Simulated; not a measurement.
**Formation energy and levels of the vacancy V_Br (site 2) in SrBr2 (Pnma)**

Wanted: the transition levels of a vacancy in SrBr2 (Pnma), from a cell of 72 host atoms with 1 Br taken out.

Calculated with an electronic-structure code; place-levels on PBEsol runs: charge-transition levels and formation energies with image-charge correction and potential alignment at the atomic sites; PAW set soft_1.

Most raw output is cut from this account.

**1. The starting structure**

The cell holds 71 atoms: 24 Sr and 47 Br. Cell: a = 11.228 Å, b = 14.057 Å, c = 15.403 Å, α = 90.0°, β = 90.0°, γ = 90.0°. It derives from SrBr2 (space group Pnma). Nearest the centre at fractional (0.390, 0.583, 0.309): Sr28 at 3.12 Å, Sr50 at 3.12 Å, Sr27 at 3.12 Å, Sr26 at 3.13 Å, Br54 at 3.79 Å, Br30 at 3.79 Å, Br35 at 3.84 Å, Br53 at 3.85 Å.

Coordinates:

```xyz
71
Lattice="11.2284 0.0000 0.0000 0.0000 14.0567 0.0000 0.0000 0.0000 15.4034" Properties=species:S:1:pos:R:3 pbc="T T T"
Sr    9.3400    1.1714    1.0496
Sr    1.8883    3.5142    6.6521
Sr    3.7258    1.1714    2.8012
Sr    7.5025    3.5142    4.9005
Br    4.3842    3.5142    4.7567
Br    6.8442    1.1714    2.9450
Br    1.4026    1.1714    4.7745
Br    1.2300    1.1714    0.9059
Br    7.0168    1.1714    6.7780
Br    9.8258    3.5142    2.9272
Br    9.9984    3.5142    6.7958
Br    4.2116    3.5142    0.9236
Sr    9.3400    1.1714    8.7513
Sr    1.8883    3.5142   14.3538
Sr    3.7258    1.1714   10.5029
Sr    7.5025    3.5142   12.6022
Br    4.3842    3.5142   12.4584
Br    6.8442    1.1714   10.6466
Br    1.4026    1.1714   12.4762
Br    1.2300    1.1714    8.6076
Br    7.0168    1.1714   14.4797
Br    9.8258    3.5142   10.6289
Br    9.9984    3.5142   14.4975
Br    4.2116    3.5142    8.6253
Sr    9.3400    5.8570    1.0496
Sr    1.8883    8.1997    6.6521
Sr    3.7258    5.8570    2.8012
Sr    7.5025    8.1997    4.9005
Br    6.8442    5.8570    2.9450
Br    1.4026    5.8570    4.7745
Br    1.2300    5.8570    0.9059
Br    7.0168    5.8570    6.7780
Br    9.8258    8.1997    2.9272
Br    9.9984    8.1997    6.7958
Br    4.2116    8.1997    0.9236
Sr    9.3400    5.8570    8.7513
Sr    1.8883    8.1997   14.3538
Sr    3.7258    5.8570   10.5029
Sr    7.5025    8.1997   12.6022
Br    4.3842    8.1997   12.4584
Br    6.8442    5.8570   10.6466
Br    1.4026    5.8570   12.4762
Br    1.2300    5.8570    8.6076
Br    7.0168    5.8570   14.4797
Br    9.8258    8.1997   10.6289
Br    9.9984    8.1997   14.4975
Br    4.2116    8.1997    8.6253
Sr    9.3400   10.5425    1.0496
Sr    1.8883   12.8853    6.6521
Sr    3.7258   10.5425    2.8012
Sr    7.5025   12.8853    4.9005
Br    4.3842   12.8853    4.7567
Br    6.8442   10.5425    2.9450
Br    1.4026   10.5425    4.7745
Br    1.2300   10.5425    0.9059
Br    7.0168   10.5425    6.7780
Br    9.8258   12.8853    2.9272
Br    9.9984   12.8853    6.7958
Br    4.2116   12.8853    0.9236
Sr    9.3400   10.5425    8.7513
Sr    1.8883   12.8853   14.3538
Sr    3.7258   10.5425   10.5029
Sr    7.5025   12.8853   12.6022
Br    4.3842   12.8853   12.4584
Br    6.8442   10.5425   10.6466
Br    1.4026   10.5425   12.4762
Br    1.2300   10.5425    8.6076
Br    7.0168   10.5425   14.4797
Br    9.8258   12.8853   10.6289
Br    9.9984   12.8853   14.4975
Br    4.2116   12.8853    8.6253
```

Known beforehand: the electronic dielectric constant, (3.26, 3.26, 3.29), and the static one, (6.43, 6.55, 6.35), from a response run on this crystal (DFPT, PBEsol) at that run's own cell.

The cell's shortest repeat is 11.2 Å.

**2. Charge states**

Levels follow from differences of total energies between charge states, each relaxed by itself.

Random displacements of about 0.05 Å break the site symmetry at the start, so that the relaxation can reach a distorted minimum if there is one. Forces are taken at one point at (¼, ¼, ¼). The cell holds 1 electron more than the neutral one, with a uniform background that keeps it neutral on the whole.

The sampling was tested on the host first: at the k-points planned (1x1x1 shifted 0.25 0.25 0.25) its energy lies 0.000 eV an atom from the dense-mesh value, under the bound of 0.02 eV set for this test; that bounds the host's error, not the defect's.

One of the inputs; charge, spin and start change from state to state.

qm1.relax/input.yaml

```yaml
crystal:
  lattice:
    - [11.2283681, 0.0, 0.0]
    - [0.0, 4.68556281, 0.0]
    - [0.0, 0.0, 7.70168959]
  atoms:
    - { symbol: Sr, position: [0.83182333, 0.25, 0.13628497] }
    - { symbol: Sr, position: [0.16817667, 0.75, 0.86371503] }
    - { symbol: Sr, position: [0.33182333, 0.25, 0.36371503] }
    - { symbol: Sr, position: [0.66817667, 0.75, 0.63628497] }
    - { symbol: Br, position: [0.39045606, 0.75, 0.61762279] }
    - { symbol: Br, position: [0.60954394, 0.25, 0.38237721] }
    - { symbol: Br, position: [0.12491414, 0.25, 0.6199282] }
    - { symbol: Br, position: [0.10954394, 0.25, 0.11762279] }
    - { symbol: Br, position: [0.62491414, 0.25, 0.8800718] }
    - { symbol: Br, position: [0.87508586, 0.75, 0.3800718] }
    - { symbol: Br, position: [0.89045606, 0.75, 0.88237721] }
    - { symbol: Br, position: [0.37508586, 0.75, 0.1199282] }
  supercell: [1, 3, 2]
  defects: [{ vacancy: 28 }]
total_charge: -1
basis:
  ecutwfc: 420
  xc_grid: 2
hamiltonian:
  xc: pbesol
  pseudopotentials: { kind: paw, paw: { folder: soft_1 }, xc_functional: pbe }
kpoints:
  mp_grid: { grid: [1, 1, 1], shift: [0.25, 0.25, 0.25] }
scf:
  occupations: { method: fixed }
  max_iter: 80
output:
  forces: true
  charged_corrections: { epsilon: [3.26, 3.26, 3.29], static_epsilon: [6.43, 6.55, 6.35] }
relax:
  f_tol: 0.02
  max_steps: 80
  random_displacement: { amplitude: 0.05, seed: 1322 }
checkpoint:
  write: "../qm1.relax.run"
  compress: false
  write_wavefunctions: true
  write_every: 100000
```

Started as:

```sh
$ dft run input.yaml --threads 4 --pin off --max-ram 15073MiB --backend cpu --events-out ev --progress --plain --runs-dir out
```

Defect states can disperse in a cell of this size, so the energy is taken again at a 2×2×2 shifted mesh, on the relaxed structure.

The run of this state that the levels use, under PBEsol:

qm1.point/input.yaml

```yaml
crystal:
  checkpoint: "../qm1.relax.run"
  host: checkpoint
total_charge: -1
basis:
  ecutwfc: 420
  xc_grid: 2
hamiltonian:
  xc: pbesol
  pseudopotentials: { kind: paw, paw: { folder: soft_1 }, xc_functional: pbe }
kpoints:
  mp_grid: { grid: [2, 2, 2], shift: [0.5, 0.5, 0.5] }
scf:
  occupations: { method: fermi_dirac, width: 0.01 }
  max_iter: 80
output:
  forces: true
  eigenvalues: true
  charged_corrections:
    epsilon: [3.26, 3.26, 3.29]
    static_epsilon: [6.43, 6.55, 6.35]
    defect_position: [0.390456, 0.583333, 0.308811]
  eigenstates: { localisation: true }
  populations: true
  band_densities: [{ bands: [v1, v1] }, { bands: [c1, c1] }]
  write_density: true
  write_potential: true
  volumetric_format: npy
checkpoint:
  read: "../qm1.relax.run"
  write: "../qm1.point.run"
  compress: false
  write_wavefunctions: false
  write_every: 100000
```

Relaxations under PBEsol at one point at (¼, ¼, ¼); times on 4 threads of Arm Neoverse V2, shared host:

| charge | moment (μB) | occupations | outcome | steps | largest displacement against the far atoms (Å) | time |
| --- | --- | --- | --- | --- | --- | --- |
| −1 | 0 | fixed | converged | 6 | 0.45 | 3.6 min |
| 0 | 1 | fixed | converged | 4 | 0.07 | 5.2 min |
| +1 | 0 | fixed | converged | 6 | 0.51 | 3.7 min |

Single points under PBEsol at a 2×2×2 shifted mesh; times on 4 threads of Arm Neoverse V2, shared host:

```csv
charge,moment (μB),occupations,outcome,time
−1,0,fermi-dirac,converged,4.2 min
0,1,fermi-dirac,converged,12 min
+1,0,fermi-dirac,converged,4.3 min
```

Distances (Å) from the ideal centre to the nearest atoms after relaxation with PBEsol:

```csv
charge,moment (μB),1.,2.,3.,4.,5.,6.
−1,0,Sr 2.68,Sr 2.86,Sr 2.91,Sr 2.92,Br 3.83,Br 3.89
0,1,Sr 3.06,Sr 3.09,Sr 3.09,Sr 3.12,Br 3.74,Br 3.74
+1,0,Br 3.31,Br 3.32,Sr 3.38,Sr 3.40,Sr 3.41,Sr 3.42
```

**3. Levels against the band edges, PBEsol**

A charged cell interacts with its images and the background, and its potential has another zero than the host's. place-levels removes the first by a point-charge model, screened by the static dielectric constant since the ions have relaxed around the charge, and the second by comparing potentials at atoms far from the defect.

The host is a run of the defect-free crystal in the same cutoffs, grids and k-points, so that basis and sampling errors cancel in part in the differences. The host is run in a cell of 12 atoms on a matching mesh. Its band edges are searched through the zone by a band path, so the gap is smaller than, or equal to, that on the mesh. Chemical potentials are energies per atom of Br (solid Br2 (Cmce)), run with the same functional and cutoff.

levels.point.yaml

```yaml
host:
  run: host.point.run
states: [qm1.point.run, q0_M1.point.run, qp1.point.run]
geometry_from:
  qm1.point.run: qm1.relax.run
  q0_M1.point.run: q0_M1.relax.run
  qp1.point.run: qp1.relax.run
  host.point.run: host.relax.run
chemical_potentials:
  Br:
    energy: -2736.484622
    dataset: "<sha256 of the dataset>"
epsilon: [3.26, 3.26, 3.29]
static_epsilon: [6.43, 6.55, 6.35]
vertical:
  - { from: qm1.point.run, to: qm1.point_neutral.run }
  - { from: qp1.point.run, to: qp1.point_neutral.run }
```

Started as:

```sh
$ dft place-levels levels.point.yaml -- --threads 4 --pin off --max-ram 15073MiB
```

The job ended after 0.3 s (4 threads of Arm Neoverse V2, shared host).

Under PBEsol the gap is 4.42 eV, (+1/0) 3.64, (0/−1) 4.26 eV.

Levels between the charges placed, in eV above the valence top:

|  | gap (eV) | (+1/0) | (0/−1) |
| --- | --- | --- | --- |
| PBEsol | 4.42 | 3.64 | 4.26 |

Corrections by state:

```
charge  moment (μB)  image terms and alignment (eV)  band filling (eV)                               ε used  over the lowest of its charge, as the program ranks them, band filling apart (eV)
    +1          0.0                           0.099                  -  principal values (6.35, 6.43, 6.55)                                                                              0.000
     0          1.0                           0.000                  -                                    -                                                                              0.000
    −1          0.0                           0.305                  -  principal values (6.35, 6.43, 6.55)                                                                              0.000
```

The charged structures listed were also run neutral, and place-levels reads from each pair, by the potential or the spins, how wide the charge is by which they differ; that can be the carrier of either run.

```
charge  rms radius (Å)  spread where it is widest against the cell (Å)  wide from (Å)  reading
    +1             3.6                                            2.01           1.94     wide
    −1             2.4                                            1.37           1.94   narrow
```

The neutral runs of these pairs need not share the spin of the lowest neutral state, and very wide values only mean spread over the cell.

From the program's caveats on the states, each cut to its opening words:

- charge +1: it parts from the run at its places by a charge that spreads by about 2 Å along one vector (1.9 Å or more is wide), by its potential at epsilon [3.26, 3.26, [...]
- charge +1: its displacements don't fall off away from the defect: farther atoms stand 0.057 Å off the host's places
- charge 0 (1 μB): flagged: stability check not made
- charge −1: its displacements don't fall off away from the defect: farther atoms stand 0.038 Å off the host's places

Chemical potentials of the elements' reference phases, run alike. Formation energy by charge state (elemental references; gap 4.42 eV):

```csv
charge,at valence top (eV),at conduction bottom (eV),correction included (eV)
+1,0.32,4.75,0.10
0,3.97,3.97,0.00
−1,8.23,3.80,0.31
```

Fermi level (eV), lowest formation energy (eV) and a bar:
```
     0.00       0.32 
     0.40       0.73 ###
     0.80       1.13 #######
     1.21       1.53 ##########
     1.61       1.93 #############
     2.01       2.33 #################
     2.41       2.74 ####################
     2.82       3.14 #######################
     3.22       3.54 ###########################
     3.62       3.95 ##############################
     4.02       3.97 ##############################
     4.42       3.80 #############################
```

**4. The same at the relaxations' own k-points**

The relaxations' own energies give the levels at their sampling, for comparison.

levels.relax_mesh.yaml

```yaml
host:
  run: host.relax.run
states: [qm1.relax.run, q0_M1.relax.run, qp1.relax.run]
chemical_potentials:
  Br:
    energy: -2736.484622
    dataset: "<sha256 of the dataset>"
```

Started as:

```sh
$ dft place-levels levels.relax_mesh.yaml -- --threads 4 --pin off --max-ram 15073MiB
```

The job ended after 0.1 s (4 threads).

Levels between neighbouring charges, in eV above the valence top:

|  | gap (eV) | (+1/0) | (0/−1) |
| --- | --- | --- | --- |
| one point at (¼, ¼, ¼) | 4.42 | 3.64 | 4.26 |
| a 2×2×2 shifted mesh | 4.42 | 3.64 | 4.26 |

Going from one point at (¼, ¼, ¼) to a 2×2×2 shifted mesh moves the levels that carry no band-filling term by up to 0.00 eV and formation energies against the elements by up to 0.00 eV.

**5. place-levels, r2SCAN**

r2SCAN on the same structure is run to see how far the result rests on the functional, though not on the errors that semilocal functionals share; the sampling changes too, to one point at (¼, ¼, ¼), so differences hold both changes.

qm1.r2scan/input.yaml

```yaml
crystal:
  checkpoint: "../qm1.relax.run"
  host: checkpoint
total_charge: -1
basis:
  ecutwfc: 500
  xc_grid: 2
hamiltonian:
  xc: r2scan
  pseudopotentials: { kind: paw, paw: { folder: soft_1 } }
kpoints:
  mp_grid: { grid: [1, 1, 1], shift: [0.25, 0.25, 0.25] }
scf:
  occupations: { method: fermi_dirac, width: 0.01 }
  max_iter: 80
output:
  forces: true
  eigenvalues: true
  charged_corrections:
    epsilon: [3.26, 3.26, 3.29]
    static_epsilon: [6.43, 6.55, 6.35]
    defect_position: [0.390456, 0.583333, 0.308811]
  eigenstates: { localisation: true }
  populations: true
  band_densities: [{ bands: [v1, v1] }, { bands: [c1, c1] }]
  write_density: true
  write_potential: true
  volumetric_format: npy
  elf: true
checkpoint:
  write: "../qm1.r2scan.run"
  compress: false
  write_wavefunctions: false
  write_every: 100000
```

The job ended after 2.2 min (4 threads; peak memory 5.8 GiB).

levels.r2scan.yaml

```yaml
host:
  run: host.r2scan.run
states: [qm1.r2scan.run, q0_M1.r2scan.run, qp1.r2scan.run]
geometry_from:
  qm1.r2scan.run: qm1.relax.run
  q0_M1.r2scan.run: q0_M1.relax.run
  qp1.r2scan.run: qp1.relax.run
  host.r2scan.run: host.relax.run
chemical_potentials:
  Br:
    energy: -2792.869391
    dataset: "<sha256 of the dataset>"
```

Started as:

```sh
$ dft place-levels levels.r2scan.yaml -- --threads 4 --pin off --max-ram 15073MiB
```

Run time: 0.17 s. Hardware: 4 threads.

Under r2SCAN the gap is 5.27 eV, (+1/0) 3.90, (0/−1) 4.75 eV.

**6. Side by side**

Levels between neighbouring charges, in eV above each run's own valence top:

|  | gap (eV) | (+1/0) | (0/−1) | CPU time a state at this stage (restarts are quicker than cold starts) |
| --- | --- | --- | --- | --- |
| PBEsol, 2×2×2 shifted mesh | 4.42 | 3.64 | 4.26 | 26 min |
| r2SCAN on PBEsol structures, (¼, ¼, ¼) | 5.27 | 3.90 | 4.75 | 15 min |

**7. Outcome**

```json
{
  "gap of the host": "4.42 eV (PBEsol)",
  "level (plus 1/0)": "3.64 eV above the valence top",
  "level (0/minus 1)": "4.26 eV above the valence top",
  "lowest of the charges placed, just above the valence top (0.02 eV)": "+1",
  "lowest of the charges placed, just below the conduction bottom (0.02 eV)": "−1",
  "lowest formation energy at mid-gap of the charges run, elemental references": "2.54 eV"
}
```

In words: Of the charges placed (−1, 0 and +1), the lowest changes at 3.64 eV (+1/0) and 4.26 eV (0/−1) above the valence top, in a gap of 4.42 eV. (0/−1) lies nearer to a band edge than the share of the finite-size correction in it (0.31 eV), and that correction holds for a localised charge alone. Charges above +1 and below −1 were not placed, so these runs say nothing of levels that involve them. States placed: +1 at 0 μB; 0 at 1 μB; −1 at 0 μB. Other spin states or structures, where not listed, weren't placed. Going from one point at (¼, ¼, ¼) to a 2×2×2 shifted mesh moves the levels that carry no band-filling term by up to 0.00 eV and formation energies against the elements by up to 0.00 eV. Keep in mind: PBEsol makes the gap too small and tends to spread out bound carriers.

[Logs are printed without paths, hosts, clocks, repeated set-up lines and the standing remarks that a program may print on its own settings, such as how far it seeks lower states.]

[Hosts, paths, dates, database ids (printed as entryN), source tags and the programs' standing remarks are cut or masked in the printed files.]

[Where a table of states has a column of steps, it counts the stored structures, which are thinned; the runs took as many ionic steps or more.]

[A defect's name tells the site on which it was built; relaxed atoms can leave that site.]

[For some hosts the program warned that the k-mesh of the response run may be too coarse for force constants and the static dielectric constant; such warnings are not shown here.]
